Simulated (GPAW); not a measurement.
# Optical spectrum of SnO2 (Cassiterite), level by level, part 2 of 2

Settings are changed, step by step, from a base run on SnO2 (Cassiterite).

GPAW 26.7.0; DFT, PBE, plane-wave PAW (GPAW data sets), scalar-relativistic, RPA, optical limit.

So far, electronic dielectric constant ε∞, mean over x, y and z (by symmetry where fewer were run): step 4 (dielectric function, RPA) 4.25.

**6. Scissors of 2 eV**

The gap is opened by hand; the transitions move up and the static response falls.

This step: DFT, PBE, plane-wave PAW (GPAW data sets), scalar-relativistic, RPA, optical limit (GPAW 26.7.0).

Input file df.py:

```python
from gpaw.response.df import DielectricFunction

df = DielectricFunction('full.gpw', frequencies={'type': 'nonlinear', 'domega0': 0.03, 'omega2': 8},
                        ecut=30,
                        eta=0.1,
                        nbands=51,
                        eshift=2,
                        txt='df.txt')
for direction in ['x']:
    df.get_dielectric_function(xc='RPA', direction=direction, filename=f'df_{direction}.csv')
```

Started as:

```
OMP_NUM_THREADS=1 python df.py
```

Numbers of over 12 decimals in the logs are rounded to 6 here.

The log of the run:

```text
Using integrator: PointIntegrator
NonLinearFrequencyDescriptor(from 0.000 to 48.709 eV, 462 points)
Nonperiodic BCs:  [False False False]
Using integrator: PointIntegrator
NonLinearFrequencyDescriptor(from 0.000 to 48.709 eV, 462 points)
Nonperiodic BCs:  [False False False]

Calculating chi0 body with:
    Ground state adapter containing:
    Number of spins: 1
    Number of kpoints: 288
    Number of irreducible kpoints: 65
    Number of completely occupied states: 26
    Number of partially occupied states: 26

    Linear response parametrization:
    q_c: [0.0, 0.0, 0.0]
[...]
Calculating chi0 optical extensions with:
    Ground state adapter containing:
    Number of spins: 1
    Number of kpoints: 288
    Number of irreducible kpoints: 65
    Number of completely occupied states: 26
    Number of partially occupied states: 26

    Linear response parametrization:
    Number of frequency points: 462
    Planewave cutoff: 30.0
    Number of bands: 51
    Number of planewaves: 31
    Broadening (eta): 0.1
Integrating chi0 head and wings.

Symmetries of q_c:
    Direct symmetries (Uq -> q): 8
    Indirect symmetries (TUq -> q): 0
In total 8 allowed symmetries.

65 groups of equivalent kpoints. 77.430556% reduction.

Integral kind: spectral function wings
```

Run time: 24 s. Hardware: 1 thread of Arm Neoverse V1, shared host; peak memory 0.26 GiB.

This step gave:

- electronic dielectric constant ε∞ along x: 3.492

The sum runs over mesh points 0.25 Å⁻¹ apart with no interpolation, so peaks are partly noise of the mesh and static values carry its error.

The Im ε has structure finer than the step of the table below, so its rows give means over 0.5 eV, whole bins alone (the curve runs from 0 to 24.7 eV). Peaks (eV: height): base run 2.06: 1.23, 3.38: 1.65, 6.44: 3.39, 6.87: 4.10, 9.75: 4.12, 14.22: 3.86; scissors of 2 eV 4.07: 1.19, 5.42: 1.67, 8.45: 3.36, 8.89: 4.07, 11.79: 4.12, 16.23: 3.87.

The runs together. Table of Im ε by photon energy; means over each step:

```
photon energy (eV)  base run  scissors of 2 eV
               0.5    0.0109           0.00304
               1.0    0.0270           0.00632
               1.5    0.0766            0.0102
               2.0     0.621            0.0151
               2.5     0.553            0.0225
               3.0      1.02            0.0363
               3.5      1.40            0.0846
               4.0      1.14             0.626
               4.5      1.25             0.558
               5.0      1.50              1.03
               5.5      1.71              1.40
               6.0      2.28              1.14
               6.5      3.09              1.25
               7.0      3.90              1.50
               7.5      3.00              1.71
               8.0      2.50              2.28
               8.5      2.13              3.09
               9.0      3.29              3.90
               9.5      3.92              3.01
              10.0      3.89              2.51
              10.5      3.21              2.14
              11.0      2.82              3.30
              11.5      2.45              3.93
              12.0      2.44              3.90
              12.5      2.26              3.22
              13.0      2.52              2.84
              13.5      2.94              2.45
              14.0      3.75              2.44
              14.5      3.53              2.27
              15.0      2.73              2.52
              15.5      2.49              2.95
              16.0      2.10              3.76
              16.5      2.04              3.53
              17.0      1.76              2.74
              17.5      1.67              2.50
              18.0      1.44              2.11
              18.5      1.11              2.05
              19.0      1.11              1.77
              19.5      1.04              1.68
              20.0     0.853              1.45
              20.5     0.806              1.11
              21.0     0.958              1.11
              21.5     0.848              1.05
              22.0     0.978             0.852
              22.5     0.792             0.811
              23.0     0.788             0.958
              23.5     0.835             0.857
              24.0     0.695             0.977
```

ε∞ along x goes from 4.15 to 3.49, at about the same cost with the bands' step included (this step alone took 24 s, against 24 s). The two runs hold different numbers of directions, so their times don't compare closely.

**7. Bootstrap kernel with scissors of 1 eV**

A long-range kernel whose strength is iterated with ε.

This step: DFT, PBE, plane-wave PAW (GPAW data sets), scalar-relativistic, linear-response TDDFT with the bootstrap kernel, optical limit (GPAW 26.7.0).

Input file df.py:

```python
from gpaw.response.df import DielectricFunction

df = DielectricFunction('full.gpw', frequencies={'type': 'nonlinear', 'domega0': 0.03, 'omega2': 8},
                        ecut=30,
                        eta=0.1,
                        nbands=51,
                        eshift=1,
                        txt='df.txt')
for direction in ['x']:
    df.get_dielectric_function(xc='Bootstrap', direction=direction, filename=f'df_{direction}.csv')
```

Started as:

```
OMP_NUM_THREADS=1 python df.py
```

The log of the run:

```text
Using integrator: PointIntegrator
NonLinearFrequencyDescriptor(from 0.000 to 48.709 eV, 462 points)
Nonperiodic BCs:  [False False False]
Using integrator: PointIntegrator
NonLinearFrequencyDescriptor(from 0.000 to 48.709 eV, 462 points)
Nonperiodic BCs:  [False False False]

Calculating chi0 body with:
    Ground state adapter containing:
    Number of spins: 1
    Number of kpoints: 288
    Number of irreducible kpoints: 65
    Number of completely occupied states: 26
    Number of partially occupied states: 26

    Linear response parametrization:
    q_c: [0.0, 0.0, 0.0]
[...]
Calculating chi0 optical extensions with:
    Ground state adapter containing:
    Number of spins: 1
    Number of kpoints: 288
    Number of irreducible kpoints: 65
    Number of completely occupied states: 26
    Number of partially occupied states: 26

    Linear response parametrization:
    Number of frequency points: 462
    Planewave cutoff: 30.0
    Number of bands: 51
    Number of planewaves: 31
    Broadening (eta): 0.1
Integrating chi0 head and wings.

Symmetries of q_c:
    Direct symmetries (Uq -> q): 8
    Indirect symmetries (TUq -> q): 0
In total 8 allowed symmetries.

65 groups of equivalent kpoints. 77.430556% reduction.

Integral kind: spectral function wings
```

The job ended after 24 s (1 thread; peak memory 0.26 GiB).

Numbers from this step:

```
electronic dielectric constant ε∞ along x : 4.534
```

The sum runs over mesh points 0.25 Å⁻¹ apart with no interpolation, so peaks are partly noise of the mesh and static values carry its error.

The Im ε has structure finer than the step of the table below, so its rows give means over 1 eV, whole bins alone (the curve runs from 0 to 24.7 eV). Peaks (eV: height): base run 2.1: 1.23, 3.4: 1.65, 6.4: 3.39, 6.9: 4.10, 9.8: 4.12, 14.2: 3.86; bootstrap kernel with scissors of 1 eV 3.1: 2.19, 3.7: 2.49, 4.4: 2.87, 7.4: 5.63, 7.8: 6.14, 10.4: 4.78, 14.9: 3.82.

The runs together. Im ε against photon energy; means over each step:

```
photon energy (eV)  base run  bootstrap kernel with scissors of 1 eV
                 1    0.0299                                  0.0184
                 2     0.411                                  0.0625
                 3      1.10                                   0.753
                 4      1.20                                    2.00
                 5      1.42                                    2.03
                 6      2.42                                    2.54
                 7      3.54                                    4.35
                 8      2.46                                    4.81
                 9      3.12                                    3.04
                10      3.77                                    4.26
                11      2.83                                    3.91
                12      2.38                                    2.74
                13      2.52                                    2.43
                14      3.58                                    2.73
                15      2.84                                    3.42
                16      2.18                                    2.30
                17      1.80                                    1.78
                18      1.42                                    1.47
                19      1.09                                    1.16
                20     0.879                                   0.923
                21     0.905                                   0.755
                22     0.905                                   0.803
                23     0.793                                   0.798
                24     0.710                                   0.701
```

ε∞ along x goes from 4.15 to 4.53, at about the same cost with the bands' step included (this step alone took 24 s, against 24 s). Kernel and scissors change together here, so their effects are mixed. The two runs hold different numbers of directions, so their times don't compare closely.

**8. Broadening, 0.02 eV**

Only the lines' width or shape changes, not the transitions.

This step: DFT, PBE, plane-wave PAW (GPAW data sets), scalar-relativistic, RPA, optical limit (GPAW 26.7.0).

Input file df.py:

```python
from gpaw.response.df import DielectricFunction

df = DielectricFunction('full.gpw', frequencies={'type': 'nonlinear', 'domega0': 0.03, 'omega2': 8},
                        ecut=30,
                        eta=0.02,
                        nbands=51,
                        txt='df.txt')
for direction in ['x']:
    df.get_dielectric_function(xc='RPA', direction=direction, filename=f'df_{direction}.csv')
```

Started as:

```
OMP_NUM_THREADS=1 python df.py
```

The log of the run:

```text
Using integrator: PointIntegrator
NonLinearFrequencyDescriptor(from 0.000 to 48.709 eV, 462 points)
Nonperiodic BCs:  [False False False]
Using integrator: PointIntegrator
NonLinearFrequencyDescriptor(from 0.000 to 48.709 eV, 462 points)
Nonperiodic BCs:  [False False False]

Calculating chi0 body with:
    Ground state adapter containing:
    Number of spins: 1
    Number of kpoints: 288
    Number of irreducible kpoints: 65
    Number of completely occupied states: 26
    Number of partially occupied states: 26

    Linear response parametrization:
    q_c: [0.0, 0.0, 0.0]
[...]
Calculating chi0 optical extensions with:
    Ground state adapter containing:
    Number of spins: 1
    Number of kpoints: 288
    Number of irreducible kpoints: 65
    Number of completely occupied states: 26
    Number of partially occupied states: 26

    Linear response parametrization:
    Number of frequency points: 462
    Planewave cutoff: 30.0
    Number of bands: 51
    Number of planewaves: 31
    Broadening (eta): 0.02
Integrating chi0 head and wings.

Symmetries of q_c:
    Direct symmetries (Uq -> q): 8
    Indirect symmetries (TUq -> q): 0
In total 8 allowed symmetries.

65 groups of equivalent kpoints. 77.430556% reduction.

Integral kind: spectral function wings
```

Run time: 24 s. Hardware: 1 thread; peak memory 0.26 GiB.

Numbers from this step:

* electronic dielectric constant ε∞ along x: 4.154

The Im ε has structure finer than the step of the table below, so its rows give means over 0.5 eV, whole bins alone (the curve runs from 0 to 24.7 eV). Peaks (eV: height): base run 2.06: 1.23, 3.38: 1.65, 6.44: 3.39, 6.87: 4.10, 9.75: 4.12, 14.22: 3.86; broadening, 0.02 eV 6.39: 4.41, 6.82: 5.24, 7.15: 4.78, 8.89: 4.38, 9.42: 4.54, 9.82: 4.72, 10.17: 5.06.

The runs together. The Im ε by photon energy; means over each step:

```
photon energy (eV)  base run  broadening, 0.02 eV
               0.5    0.0109              0.00218
               1.0    0.0270              0.00542
               1.5    0.0766               0.0158
               2.0     0.621                0.717
               2.5     0.553                0.509
               3.0      1.02                0.903
               3.5      1.40                 1.54
               4.0      1.14                 1.12
               4.5      1.25                 1.31
               5.0      1.50                 1.47
               5.5      1.71                 1.66
               6.0      2.28                 2.22
               6.5      3.09                 3.08
               7.0      3.90                 4.31
               7.5      3.00                 2.96
               8.0      2.50                 2.47
               8.5      2.13                 1.88
               9.0      3.29                 3.47
               9.5      3.92                 4.09
              10.0      3.89                 4.12
              10.5      3.21                 3.09
              11.0      2.82                 2.80
              11.5      2.45                 2.44
              12.0      2.44                 2.46
              12.5      2.26                 2.19
              13.0      2.52                 2.50
              13.5      2.94                 2.90
              14.0      3.75                 3.99
              14.5      3.53                 3.66
              15.0      2.73                 2.69
              15.5      2.49                 2.56
              16.0      2.10                 2.05
              16.5      2.04                 2.08
              17.0      1.76                 1.74
              17.5      1.67                 1.68
              18.0      1.44                 1.45
              18.5      1.11                 1.05
              19.0      1.11                 1.13
              19.5      1.04                 1.04
              20.0     0.853                0.815
              20.5     0.806                0.767
              21.0     0.958                0.989
              21.5     0.848                0.801
              22.0     0.978                 1.03
              22.5     0.792                0.760
              23.0     0.788                0.782
              23.5     0.835                0.863
              24.0     0.695                0.682
```

ε∞ along x stays at 4.15, at about the same cost with the bands' step included (this step alone took 24 s, against 24 s). The two runs hold different numbers of directions, so their times don't compare closely.

**9. Runs side by side**

Times include the step that made the bands; memory is that of the last step alone.

Times are for 1 thread of Arm Neoverse V1, shared host. Results by setting:

```
no.                                                 run  electronic dielectric constant ε∞ along x     time  memory (GiB)
  1                            dielectric function, RPA                                      4.153  2.8 min          0.26
  2  long-range kernel, α = 0.8 with scissors of 0.5 eV                                      4.629  2.8 min          0.26
  3                                    scissors of 2 eV                                      3.492  2.8 min          0.26
  4              bootstrap kernel with scissors of 1 eV                                      4.534  2.8 min          0.26
  5                                 broadening, 0.02 eV                                      4.154  2.8 min          0.26
```

**10. Outcome**

| Item | Value |
| --- | --- |
| electronic dielectric constant ε∞, mean over x, y and z (by symmetry where fewer were run) (RPA) | 4.25 |

ε∞ moves most in “scissors of 2 eV, E ∥ x” (-16 %), “long-range kernel, α = 0.8 with scissors of 0.5 eV, E ∥ x” (+11 %) and “bootstrap kernel with scissors of 1 eV, E ∥ x” (+9 %). It changes by under 1 % in “broadening, 0.02 eV, E ∥ x”. On the mesh the gap is 1.28 eV and the least direct gap 1.28 eV. Across the runs of step 9 the electronic dielectric constant ε∞ along x runs from 3.49 (scissors of 2 eV) to 4.63 (long-range kernel, α = 0.8 with scissors of 0.5 eV). In the base spectrum excitons and phonon-assisted transitions are missing; PBE gaps are as a rule too small, which pulls the onset down and ε∞ up. Long-range and bootstrap kernels model the attraction of electron and hole only roughly. Spin-orbit coupling is left out although heavy atoms are present. The curves end at 25 eV, about where the summed bands run out. In this version of GPAW the matrix elements of the optical limit are incomplete, which can lower ε − 1 by up to a tenth where first-row anions or d states rule, and shift it by more in d metals. In the base run the sum runs over mesh points 0.25 Å⁻¹ apart with no interpolation, so peaks are partly noise of the mesh; over so small a direct gap single mesh points weigh heavily, so ε∞, n and their changes from run to run can be far off.

[Machine, clock and banner lines and Python warnings are left out of the logs.]

[Logs are printed without paths, hosts, clocks, repeated set-up lines and the standing remarks that a program may print on its own settings, such as how far it seeks lower states.]

[Hosts, paths, dates, database ids (printed as entryN), source tags and the programs' standing remarks are cut or masked in the printed files.]
